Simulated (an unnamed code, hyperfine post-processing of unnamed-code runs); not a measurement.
# Li6VCl8: working out a paramagnetic 7Li shift

A spin-polarised calculation (DFT, PBEsol+U, plane-wave PAW, default files (PAW set soft_2), collinear spin, scalar-relativistic; the unnamed code) with all V moments parallel (S = 1.5 each) puts a spin density ρ↑ − ρ↓ of 0.008169 e/Å³, counted along the moments, at one Li nucleus (2 V through links of 92° (4)). Take g = 2, spin-only moments and Θ = 0 K (a pure Curie law); γ/2π of 7Li is 16.5483 MHz/T.

**Task.** Find the contact field, the hyperfine constant and the contact shift at 330 K and 380 K, supposing that the crystal is a paramagnet with these local moments at both.

1. A spin density ρ_s carries a moment density μB ρ_s, and the contact field is B_c = (2μ₀/3) μB ρ_s. For 1 e/Å³ that is 7.769 T, so B_c = 0.06346 T.

2. With H = A S·I summed over the ions, A = γB_c/(2πS) = 16.5483 × 0.06346 / 1.5 = 0.700 MHz.

3. In a field B0 the paramagnet reaches only a fraction of saturation, M/M_sat = g μB (S + 1) B0 / [3 k_B (T − Θ)]. At 330 K this is 3.3925e-03 per tesla, or 0.797 % at 2.35 T.

4. The shift is that fraction of B_c over B0, so B0 drops out: δ = 0.06346 × 3.3925e-03 × 10⁶ = 215 ppm at 330 K.

5. At 380 K it scales by (330 − Θ)/(380 − Θ) = 0.868, to 187 ppm.

6. The sign says that the spin at the nucleus is parallel to the V moments, as where half-filled orbitals delocalise onto the site. Over this level and the 2 others of the session's ladder with the same moment and an open gap (any hybrids aside), the field runs from 0.0599 to 0.0671 T. Orbital and pseudocontact parts are not included.

Run time: 8.2 s on 4 threads of Arm Neoverse V1, shared host (unnamed code, SCF and fields at the nuclei, PBEsol+U, spin-polarised, Li6VCl8, 15 atoms, k-mesh 4×4×4, cutoff 420 eV).

[Hosts, paths, dates, database ids (printed as entryN), source tags and the programs' standing remarks are cut or masked in the printed files.]
